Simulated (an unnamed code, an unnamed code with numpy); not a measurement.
# Electron–phonon renormalisation of the gap of Bi2Se3 (Paraguanajuatite), part 3 of 4

Wanted: the zero-point renormalisation and temperature dependence of the gap of Bi2Se3 (Paraguanajuatite). The cell was relaxed beforehand at this level; its volume lies 0.7 % under that of the starting entry.

unnamed code; DFT PBEsol, scalar-relativistic, plane waves, PAW.

So far, gap on the ground-state mesh (eV): step 2 (tight relaxation) 0.122; step 3 (curvature at the band edges) 0.122. Also highest frequency on the path or at a solved wavevector (cm⁻¹): step 4 (phonons, q mesh 2×2×2) 178.

**7. Displaced supercell, sign -1**

The mirror configuration, which cancels the odd orders.

The input, input.yaml:

```yaml
crystal:
  lattice:
    - [4.1302174599, 2.3845821623, 19.07670864]
    - [-4.1302174599, 2.3845821623, 19.07670864]
    - [0.0, -4.7691643246, 19.07670864]
  atoms:
    - { symbol: Bi, position: [0.2004136016, 0.1999784253, 0.2032755179] }
    - { symbol: Bi, position: [0.7049410135, 0.2008745361, 0.1952773559] }
    - { symbol: Bi, position: [0.2052041523, 0.6906430317, 0.2034302204] }
    - { symbol: Bi, position: [0.6925923288, 0.7030345103, 0.202070692] }
    - { symbol: Bi, position: [0.2040741995, 0.1985450754, 0.6966458075] }
    - { symbol: Bi, position: [0.6978661659, 0.203325997, 0.6976580172] }
    - { symbol: Bi, position: [0.2045885008, 0.6964590662, 0.7017772024] }
    - { symbol: Bi, position: [0.7030150615, 0.691606096, 0.7036048105] }
    - { symbol: Bi, position: [0.2936358981, 0.3020351035, 0.3036817753] }
    - { symbol: Bi, position: [0.7959901918, 0.3053116605, 0.2977929263] }
    - { symbol: Bi, position: [0.296565387, 0.8057652612, 0.2986682417] }
    - { symbol: Bi, position: [0.7941984174, 0.8014897347, 0.300957124] }
    - { symbol: Bi, position: [0.2931442666, 0.302697244, 0.8032766379] }
    - { symbol: Bi, position: [0.798954933, 0.2908002079, 0.8117758993] }
    - { symbol: Bi, position: [0.3085949692, 0.7965119065, 0.795662883] }
    - { symbol: Bi, position: [0.796777343, 0.8058977457, 0.7981398769] }
    - { symbol: Se, position: [0.5000066545, -0.007343239, 0.0041505784] }
    - { symbol: Se, position: [0.0124744453, -0.0004529352, -0.0126184203] }
    - { symbol: Se, position: [0.48722001, 0.4975238116, 0.0129683259] }
    - { symbol: Se, position: [0.0078249698, 0.5008823996, -0.0047557686] }
    - { symbol: Se, position: [0.5072463976, -0.0067129071, 0.4988909727] }
    - { symbol: Se, position: [0.005818505, 0.0024007099, 0.4936227677] }
    - { symbol: Se, position: [0.4997613836, 0.5016348934, 0.4946647028] }
    - { symbol: Se, position: [0.0027545262, 0.4979236875, 0.4985215756] }
    - { symbol: Se, position: [0.1069367719, 0.1168498845, 0.0941994361] }
    - { symbol: Se, position: [0.6034335753, 0.0976882344, 0.1163189378] }
    - { symbol: Se, position: [0.1033711775, 0.6123150352, 0.1003336638] }
    - { symbol: Se, position: [0.6101611298, 0.6191399329, 0.0900190018] }
    - { symbol: Se, position: [0.1069779613, 0.1062682147, 0.606281658] }
    - { symbol: Se, position: [0.6073149137, 0.1117572905, 0.5971530729] }
    - { symbol: Se, position: [0.0995377668, 0.6102431644, 0.613124562] }
    - { symbol: Se, position: [0.6135610177, 0.5993216395, 0.6076135103] }
    - { symbol: Se, position: [0.3862343447, 0.4035076031, 0.3875750225] }
    - { symbol: Se, position: [0.8855731668, 0.4091395942, 0.38920549] }
    - { symbol: Se, position: [0.3976526176, 0.8910600014, 0.3969001689] }
    - { symbol: Se, position: [0.8906166039, 0.887922123, 0.3997106743] }
    - { symbol: Se, position: [0.4074101177, 0.3920340327, 0.8873549809] }
    - { symbol: Se, position: [0.8920087194, 0.3957577622, 0.8958641595] }
    - { symbol: Se, position: [0.3962147536, 0.8865564885, 0.8989856076] }
    - { symbol: Se, position: [0.8948789229, 0.8878786068, 0.8976743684] }
kpoints:
  mp_grid: { grid: [3, 3, 3] }
hamiltonian:
  xc: pbesol
scf:
  occupations: { method: gaussian, width: 0.01 }
  n_extra_bands: 10
output:
  stress: true
  eigenvalues: true
  eigenstates: { kpoints: [[0.0, 0.0, 0.0], [0.0, 0.0, 0.0]] }
```

Run with:

```bash
$ dft run input.yaml --threads 16 --pin off --max-ram 61440MiB --backend cuda --events-out ev --progress --plain --runs-dir out
```

Numbers of over 12 decimals in the logs are rounded to 6 here.

Log:

```text
[...]
Crystal: 40 atoms, lattice volume = 1127.301 Å³
Basis set: ecut = 420 eV, 21963 PW (Γ), FFT grids on a1−a3, a2−a3, a3
Bands: 322, of which v1, the nominal top of the filled ones, is band 312 counted from 1 (311 counted from 0)
Symmetry: 1 space group operations
[...]
k-points: 14 of 27 (time reversal used)
[...]
SCF iter   8: F=—  HF=-326067.757080 eV  |F-HF|=—  |Δ(HF+E_count)|=   6.86e-6  Δρ=9.27e-6  dr2=5.84e-6  ethr=1.18e-9  ⟨swp⟩=2.0  Hψ=8749  notcnv=0  defer=57
[...]
SCF iter  10: F=-326067.757080 eV  HF=-326067.757080 eV  |F-HF|=2.74e-9  |Δ(HF+E_count)|=   1.19e-7  Δρ=1.35e-6  dr2=4.15e-8  ethr=1.60e-11  ⟨swp⟩=8.3  Hψ=24741  notcnv=0
SCF 1 converged in 10 iterations: F = -326067.757080 eV  dr2 = 4.15e-8
[...]
SCF converged after 10 iterations
[...]
```

It took 6.6 s on 1 × NVIDIA GB200 with 16 threads of Arm Neoverse V2, shared host; peak memory 1.7 GiB.

This step gave:

```
free energy     : -326067.7571 eV
pressure        : 0.3548 GPa
energy per atom : -8151.6939 eV
```

From the run's Fermi level; bands 1 to 312 are filled. Levels at the listed points:

```tsv
k1	k2	k3	band 310 (eV)	band 311 (eV)	band 312 (eV)	band 313 (eV)	band 314 (eV)	band 315 (eV)
0	0	0	-0.6119	-0.546	-0.0749	0.0749	0.5241	0.7109
0	0	0	-0.6119	-0.546	-0.0749	0.0749	0.5241	0.7109
```

The run ends at a pressure of 0.35 GPa.

**8. The gap's renormalisation, supercell 2×2×2, supercell k mesh 3×3×3**

Each thermal configuration displaces all atoms of the supercell along all modes at once, with r.m.s. amplitudes and random signs, and is paired with its mirror image. A pair's edges are averaged and taken against the cell at rest. The pairs give the spread. Only the first pair of displaced runs is shown.

This step: DFT PBEsol, scalar-relativistic, plane waves, PAW (unnamed code with numpy post-processing).

This step gave:

```yaml
gap_at_rest: 0.1301 eV
modes_left_out: 0
atoms: 40
zero_point_renormalisation: 20 meV
```

Fixed cell; edges from the mean electrostatic potential; means over the degenerate sets; no Froehlich term for waves longer than the supercell. Renormalisation, by row:

```tsv
T (K)	pairs of lines	gap shift (meV)	standard error (meV)	valence edge (meV)	conduction edge (meV)	potential energy (meV/atom)	harmonic value (meV/atom)	pressure change (GPa)
0	4	20	3.7	-10.6	9.4	9.21	9.18	0.16
300	4	66.3	11.6	-36.3	30	39.37	38.68	0.63
600	4	106	21.2	-56.4	49.6	78.9	76.05	1.24
```

Electron-phonon part at fixed cell. Gap against temperature:

```tsv
temperature (K)	gap (eV)
0	0.150
300	0.196
600	0.236
```

**9. Phonons, q mesh 3×3×3**

This step: DFT PBEsol, scalar-relativistic, plane waves, PAW (unnamed code).

System of this step: Bi2Se3 (Paraguanajuatite). The structure is trigonal, space group R-3m (No. 166). The conventional cell has a = 4.130 Å, b = 4.130 Å, c = 28.615 Å, α = 90.00°, β = 90.00°, γ = 120.00°. Nearest to Bi lie 6 Se at 2.85 to 3.06 Å. Nearest to Se lie 6 Bi at 3.06 Å. Se has 3 Bi at 2.85 Å nearest. Farther neighbours and most contacts between anions are not listed.

The input, input.yaml:

```yaml
crystal:
  lattice:
    - [2.06510873, 1.1922910811, 9.53835432]
    - [-2.06510873, 1.1922910811, 9.53835432]
    - [0.0, -2.3845821623, 9.53835432]
  atoms:
    - { symbol: Bi, position: [0.4002414184, 0.4002414184, 0.4002414184] }
    - { symbol: Bi, position: [0.5997585816, 0.5997585816, 0.5997585816] }
    - { symbol: Se, position: [1.0, 0.0, 0.0] }
    - { symbol: Se, position: [0.2116489415, 0.2116489415, 0.2116489415] }
    - { symbol: Se, position: [0.7883510585, 0.7883510585, 0.7883510585] }
kpoints:
  mp_grid: { grid: [12, 12, 12] }
hamiltonian:
  xc: pbesol
scf:
  occupations: { method: fixed }
output:
  eigenvalues: true
phonons:
  method: dfpt
  qmesh: [3, 3, 3]
  temperatures: { t_max: 1000, t_step: 50 }
  qpath:
    path:
      - [[0.0, 0.0, 0.0], [0.5, 0.0, 0.0], [0.5, 0.17708328, -0.17708328]]
      - [[0.82291672, 0.5, 0.17708328], [0.5, 0.5, 0.5], [0.0, 0.0, 0.0], [0.33854164, 0.0, -0.33854164]]
      - [[0.66145836, 0.33854164, 0.0], [0.5, 0.5, 0.0], [0.66145836, 0.66145836, 0.17708328], [0.5, 0.5, 0.5]]
    npoints: 10
```

Log:

```text
[...]
Crystal: 5 atoms, lattice volume = 140.913 Å³
Basis set: ecut = 420 eV, 2731 PW (Γ), exchange–correlation on 144×144×144 points (8 copies of the dense FFT grid, shifted against one another)
Bands: 47, of which v1, the nominal top of the filled ones, is band 39 counted from 1 (38 counted from 0)
Symmetry: 12 space group operations
k-points: 189 of 1728
[...]
optical modes at Γ + LO–TO along q̂ = [0.0000, 1.0000, 0.0000]:
      ω (cm⁻¹)  modes    IR ((D/Å)²/amu)
[...]
optical modes at Γ + LO–TO along q̂ = [0.0000, 0.0000, 1.0000]:
      ω (cm⁻¹)  modes    IR ((D/Å)²/amu)
[...]
136.88      2             0.0000
        153.88      1             2.4632
        170.37      1             3.7596
        175.66      1             0.0000
--- Phonons (arbitrary-q DFPT): 6 irreducible q on the 3×3×3 mesh ---
[...]
interpolated dispersion: 84 rows × 15 modes
[...]
[key lines of the parts left out:]
SCF converged after 12 iterations
```

It took 1.7 min on 1 × NVIDIA GB200 with 16 threads; peak memory 12 GiB; 11 min of CPU time.

**10. The crystal at rest, 135 atoms**

System of this step: Bi2Se3 (Paraguanajuatite). The cell holds 135 atoms: 54 Bi and 81 Se. Its edges and angles: a = 29.496 Å, b = 29.496 Å, c = 29.496 Å, α = 24.2°, β = 24.2°, γ = 24.2°. It derives from Bi2Se3, repeated 3×3×3.

The input, input.yaml:

```yaml
crystal:
  lattice:
    - [6.1953261899, 3.5768732434, 28.61506296]
    - [-6.1953261899, 3.5768732434, 28.61506296]
    - [0.0, -7.153746487, 28.61506296]
  atoms:
    - { symbol: Bi, position: [0.1334138061, 0.1334138061, 0.1334138061] }
    - { symbol: Bi, position: [0.4667471395, 0.1334138061, 0.1334138061] }
    - { symbol: Bi, position: [0.8000804728, 0.1334138061, 0.1334138061] }
    - { symbol: Bi, position: [0.1334138061, 0.4667471395, 0.1334138061] }
    - { symbol: Bi, position: [0.4667471395, 0.4667471395, 0.1334138061] }
    - { symbol: Bi, position: [0.8000804728, 0.4667471395, 0.1334138061] }
    - { symbol: Bi, position: [0.1334138061, 0.8000804728, 0.1334138061] }
    - { symbol: Bi, position: [0.4667471395, 0.8000804728, 0.1334138061] }
    - { symbol: Bi, position: [0.8000804728, 0.8000804728, 0.1334138061] }
    - { symbol: Bi, position: [0.1334138061, 0.1334138061, 0.4667471395] }
    - { symbol: Bi, position: [0.4667471395, 0.1334138061, 0.4667471395] }
    - { symbol: Bi, position: [0.8000804728, 0.1334138061, 0.4667471395] }
    - { symbol: Bi, position: [0.1334138061, 0.4667471395, 0.4667471395] }
    - { symbol: Bi, position: [0.4667471395, 0.4667471395, 0.4667471395] }
    - { symbol: Bi, position: [0.8000804728, 0.4667471395, 0.4667471395] }
    - { symbol: Bi, position: [0.1334138061, 0.8000804728, 0.4667471395] }
    - { symbol: Bi, position: [0.4667471395, 0.8000804728, 0.4667471395] }
    - { symbol: Bi, position: [0.8000804728, 0.8000804728, 0.4667471395] }
    - { symbol: Bi, position: [0.1334138061, 0.1334138061, 0.8000804728] }
    - { symbol: Bi, position: [0.4667471395, 0.1334138061, 0.8000804728] }
    - { symbol: Bi, position: [0.8000804728, 0.1334138061, 0.8000804728] }
    - { symbol: Bi, position: [0.1334138061, 0.4667471395, 0.8000804728] }
    - { symbol: Bi, position: [0.4667471395, 0.4667471395, 0.8000804728] }
    - { symbol: Bi, position: [0.8000804728, 0.4667471395, 0.8000804728] }
    - { symbol: Bi, position: [0.1334138061, 0.8000804728, 0.8000804728] }
    - { symbol: Bi, position: [0.4667471395, 0.8000804728, 0.8000804728] }
    - { symbol: Bi, position: [0.8000804728, 0.8000804728, 0.8000804728] }
    - { symbol: Bi, position: [0.1999195272, 0.1999195272, 0.1999195272] }
    - { symbol: Bi, position: [0.5332528605, 0.1999195272, 0.1999195272] }
    - { symbol: Bi, position: [0.8665861939, 0.1999195272, 0.1999195272] }
[... 99 atom lines left out ...]
    - { symbol: Se, position: [0.2627836862, 0.5961170195, 0.9294503528] }
    - { symbol: Se, position: [0.5961170195, 0.5961170195, 0.9294503528] }
    - { symbol: Se, position: [0.9294503528, 0.5961170195, 0.9294503528] }
    - { symbol: Se, position: [0.2627836862, 0.9294503528, 0.9294503528] }
    - { symbol: Se, position: [0.5961170195, 0.9294503528, 0.9294503528] }
    - { symbol: Se, position: [0.9294503528, 0.9294503528, 0.9294503528] }
kpoints:
  mp_grid: { grid: [2, 2, 2] }
hamiltonian:
  xc: pbesol
scf:
  occupations: { method: gaussian, width: 0.01 }
  n_extra_bands: 33
output:
  stress: true
  eigenvalues: true
  eigenstates: { kpoints: [[0.0, 0.0, 0.0], [0.0, 0.0, 0.0]] }
```

Log:

```text
[...]
Crystal: 135 atoms, lattice volume = 3804.641 Å³
Basis set: ecut = 420 eV, 74399 PW (Γ), FFT grids on a1−a3, a2−a3, a3
Bands: 1086, of which v1, the nominal top of the filled ones, is band 1053 counted from 1 (1052 counted from 0)
Symmetry: 324 space group operations
[...]
k-points: 4 of 8
[...]
SCF iter   1: F=—  HF=-1100480.239695 eV  |F-HF|=—  |Δ(HF+E_count)|=         —  Δρ=3.14e-3  dr2=1.08e0  ethr=1.77e-3  ⟨swp⟩=6.0  Hψ=17319  notcnv=0
[...]
SCF iter   8: F=—  HF=-1100479.984779 eV  |F-HF|=—  |Δ(HF+E_count)|=   3.51e-7  Δρ=2.36e-6  dr2=3.01e-7  ethr=6.54e-11  ⟨swp⟩=2.0  Hψ=8451  notcnv=0  defer=105
[...]
SCF 1 converged in 9 iterations: F = -1100479.984780 eV  dr2 = 3.74e-8
[...]
SCF converged after 9 iterations
[...]
```

Elapsed: 8.9 s, on 1 × NVIDIA GB200 with 16 threads; peak memory 2.2 GiB.

Numbers from this step:

```
free energy     : -1100479.9848 eV
pressure        : -0.03675 GPa
energy per atom : -8151.7036 eV
```

The run ends at a pressure of -0.04 GPa.

**11. The gap's renormalisation, supercell 3×3×3, supercell k mesh 2×2×2**

This step: DFT PBEsol, scalar-relativistic, plane waves, PAW (unnamed code with numpy post-processing).

Numbers from this step:

```yaml
atoms: 135
zero_point_renormalisation: 6.1 meV
```

Fixed cell; edges from the mean electrostatic potential; means over the degenerate sets; no Froehlich term for waves longer than the supercell. Renormalisation, by row:

```tsv
T (K)	pairs of lines	gap shift (meV)	standard error (meV)	valence edge (meV)	conduction edge (meV)	potential energy (meV/atom)	harmonic value (meV/atom)	pressure change (GPa)
0	2	6.1	1.7	-2.8	3.4	9.3	9.27	0.15
300	2	14	7.9	-7.5	6.5	39.84	39.36	0.56
600	2	20.5	14.6	-10.5	10	79.26	77.42	1.1
```

**12. Another volume, V/V0 0.985**

A slightly different volume, for the modes' and the gap's change with it.

This step: DFT PBEsol, scalar-relativistic, plane waves, PAW (unnamed code).

System of this step: Bi2Se3 (Paraguanajuatite). Symmetry: R-3m, No. 166, trigonal system. Conventional cell: a = 4.109 Å, b = 4.109 Å, c = 28.471 Å, α = 90.00°, β = 90.00°, γ = 120.00°. Bi has 6 Se at 2.84 to 3.04 Å nearest. Nearest to Se lie 6 Bi at 3.04 Å. Nearest to Se lie 3 Bi at 2.84 Å. Farther neighbours and most contacts between anions are not listed.

The input, input.yaml:

```yaml
crystal:
  lattice:
    - [2.054731124, 1.1862995675, 9.4904220823]
    - [-2.054731124, 1.1862995675, 9.4904220823]
    - [0.0, -2.3725991351, 9.4904220823]
  atoms:
    - { symbol: Bi, position: [0.4002414184, 0.4002414184, 0.4002414184] }
    - { symbol: Bi, position: [0.5997585816, 0.5997585816, 0.5997585816] }
    - { symbol: Se, position: [1.0, 0.0, 0.0] }
    - { symbol: Se, position: [0.2116489415, 0.2116489415, 0.2116489415] }
    - { symbol: Se, position: [0.7883510585, 0.7883510585, 0.7883510585] }
kpoints:
  mp_grid: { grid: [12, 12, 12] }
hamiltonian:
  xc: pbesol
scf:
  occupations: { method: fixed }
output:
  forces: true
  stress: true
  eigenvalues: true
relax:
  adjacent_minimum: "off"
  f_tol: 0.001
  max_steps: 60
  cell: { stress_tol: 0.01, fix: [volume] }
```

Log:

```text
[...]
Crystal: 5 atoms, lattice volume = 138.799 Å³
Basis set: ecut = 420 eV, 2683 PW (Γ), FFT grids on a1−a3, a2−a3, a3, exchange–correlation on 60×60×144 points (8 copies of the dense FFT grid, shifted against one another)
Bands: 47, of which v1, the nominal top of the filled ones, is band 39 counted from 1 (38 counted from 0)
Symmetry: 12 space group operations
[...]
cell:  # Å, volume = 138.7989 Å³
    - [2.060058, 1.189375, 9.441405]
    - [-2.060058, 1.189375, 9.441405]
    - [0, -2.378750, 9.441405]
  atoms:
    - { symbol: Bi, position: [0.400770, 0.400770, 0.400770] }
    - { symbol: Bi, position: [0.599230, 0.599230, 0.599230] }
    - { symbol: Se, position: [1.0, 0.0, 0.0] }
    - { symbol: Se, position: [0.210466, 0.210466, 0.210466] }
    - { symbol: Se, position: [0.789534, 0.789534, 0.789534] }
[key lines of the parts left out:]
SCF converged after 6 iterations
Free energy (F): -40758.511598 eV
Fermi energy:    9.346801 eV
P = ⅓ Tr σ = 0.4939 GPa (4.939 kbar)
```

Run time: 10 s. Hardware: 1 × NVIDIA GB200 with 16 threads; peak memory 1.1 GiB.

Relaxation path:

```tsv
step	energy less that of the first step (eV)	largest force component (eV/Å)	pressure (GPa)	volume (Å³)
1	0.0000	0.1185	1.00	138.80
2	-0.0016	0.0879	0.30	138.80
3	-0.0033	0.0009	0.52	138.80
4	-0.0034	0.0017	0.51	138.80
5	-0.0034	0.0001	0.49	138.80
6	-0.0034	0.0001	0.49	138.80
```

The log counts 1 steps on a newly chosen plane-wave basis, not all of them marked here; energy and pressure can jump at such steps.

Forces are held to the 12 operations that the run works with; a distortion that breaks them can't arise in this run.

```tsv
conventional cell, symmetrised	before	after	change
a (Å)	4.109	4.120	+0.3 %
b (Å)	4.109	4.120	+0.3 %
c (Å)	28.471	28.324	-0.5 %
volume (Å³/atom)	27.76	27.76	-0.0 %
```

The atoms that moved most (Å, as changes of fractional coordinates times the final cell):

```tsv
atom	dx	dy	dz	length
Se4	0.000	0.000	-0.033	0.033
Se5	0.000	0.000	0.033	0.033
Bi2	0.000	0.000	-0.015	0.015
Bi1	0.000	0.000	0.015	0.015
```

The relaxed structure:

```xyz
5
Lattice="2.0601 1.1894 9.4414 -2.0601 1.1894 9.4414 0.0000 -2.3788 9.4414" Properties=species:S:1:pos:R:3 pbc="T T T"
Bi    0.0000    0.0000   11.3515
Bi    0.0000    0.0000   16.9727
Se    2.0601    1.1894    9.4414
Se    0.0000    0.0000    5.9613
Se    0.0000    0.0000   22.3629
```

This step gave:

```yaml
free_energy: -40758.5116 eV
pressure: 0.4939 GPa
energy_per_atom: -8151.7023 eV
volume_per_atom: 27.76 Å³
gap_on_the_ground_state_mesh: 0.06733 eV
direct_gap_on_the_ground_state_mesh: 0.06733 eV
```

The relaxation ends with a largest force component of 1.3e-4 eV/Å.

**13. Band edges at this volume, V/V0 0.985**

The input, input.yaml:

```yaml
crystal:
  lattice:
    - [2.0600580302, 1.1893750583, 9.4414047966]
    - [-2.0600580302, 1.1893750583, 9.4414047966]
    - [0.0, -2.3787501166, 9.4414047966]
  atoms:
    - { symbol: Bi, position: [0.4007702327, 0.4007702327, 0.4007702327] }
    - { symbol: Bi, position: [0.5992297673, 0.5992297673, 0.5992297673] }
    - { symbol: Se, position: [1.0, 0.0, 0.0] }
    - { symbol: Se, position: [0.2104663434, 0.2104663434, 0.2104663434] }
    - { symbol: Se, position: [0.7895336566, 0.7895336566, 0.7895336566] }
kpoints:
  mp_grid: { grid: [12, 12, 12] }
hamiltonian:
  xc: pbesol
scf:
  occupations: { method: gaussian, width: 0.01 }
  n_extra_bands: 11
output:
  eigenvalues: true
  eigenstates: { kpoints: [[0.0, 0.0, 0.0], [0.0, 0.0, 0.0]] }
checkpoint:
  read: start.run
  write: ck
  compress: false
  write_wavefunctions: false
  write_every: 100000
```

Log:

```text
[...]
GPU FFT provider: cuFFT
GPU libraries: cuBLAS 13.8.1, cuFFT 12.4.0, cuSOLVER 12.3.2
[...]
Crystal: 5 atoms, lattice volume = 138.799 Å³
Basis set: ecut = 420 eV, 2683 PW (Γ), FFT grids on a1−a3, a2−a3, a3
Bands: 50, of which v1, the nominal top of the filled ones, is band 39 counted from 1 (38 counted from 0)
Symmetry: 12 space group operations
[...]
k-points: 189 of 1728
[...]
GPU buffer pool allocated for 64800 grid points (all kernels)
[...]
SCF iter   2: F=-40758.511606 eV  HF=-40758.511606 eV  |F-HF|=1.46e-11  |Δ(HF+E_count)|=   6.33e-6  Δρ=9.12e-8  dr2=1.20e-11  ethr=1.00e-12  ⟨swp⟩=8.2  Hψ=43318  notcnv=0
SCF 1 converged in 2 iterations: F = -40758.511606 eV  dr2 = 1.20e-11
[...]
SCF converged after 2 iterations
Free energy (F): -40758.511606 eV
[...]
Internal energy: -40758.511606 eV  (E = F + TS)
E sigma→0 (E₀):  -40758.511606 eV
Fermi energy:    9.380468 eV
[...]
--- Band table (eV; the first three rows and the last of 189) ---
  k-point 0: bands = [... 35 lower, 7.3967, 8.0565, 8.0565, 9.3468, 9.4141, 10.5978, 10.5978, 11.4021, ... 7 higher]
  k-point 1: bands = [... 35 lower, 7.7401, 7.8910, 8.0172, 8.8513, 10.0171, 10.8574, 10.9068, 11.6519, ... 7 higher]
  k-point 2: bands = [... 35 lower, 7.9122, 7.9268, 8.1681, 8.6064, 10.6562, 11.0117, 11.3346, 11.4683, ... 7 higher]
  k-point 188: bands = [... 35 lower, 7.7271, 7.8204, 7.8204, 8.7583, 9.9761, 10.9547, 10.9547, 11.3048, ... 7 higher]
```

It took 2.1 s on 1 × NVIDIA GB200 with 16 threads; peak memory 1.1 GiB; 5.8 s of CPU time.

From the run's Fermi level; bands 1 to 39 are filled. Levels at the listed points:

```tsv
k1	k2	k3	band 37 (eV)	band 38 (eV)	band 39 (eV)	band 40 (eV)	band 41 (eV)	band 42 (eV)
0	0	0	-1.324	-1.324	-0.0337	0.0337	1.217	1.217
0	0	0	-1.324	-1.324	-0.0337	0.0337	1.217	1.217
```

[end of part 3 of 4]

[Launcher and loader lines and one remark on files are left out of these logs.]

[Logs are printed without paths, hosts, clocks, repeated set-up lines and the standing remarks that a program may print on its own settings, such as how far it seeks lower states.]

[Hosts, paths, dates, database ids (printed as entryN), source tags and the programs' standing remarks are cut or masked in the printed files.]
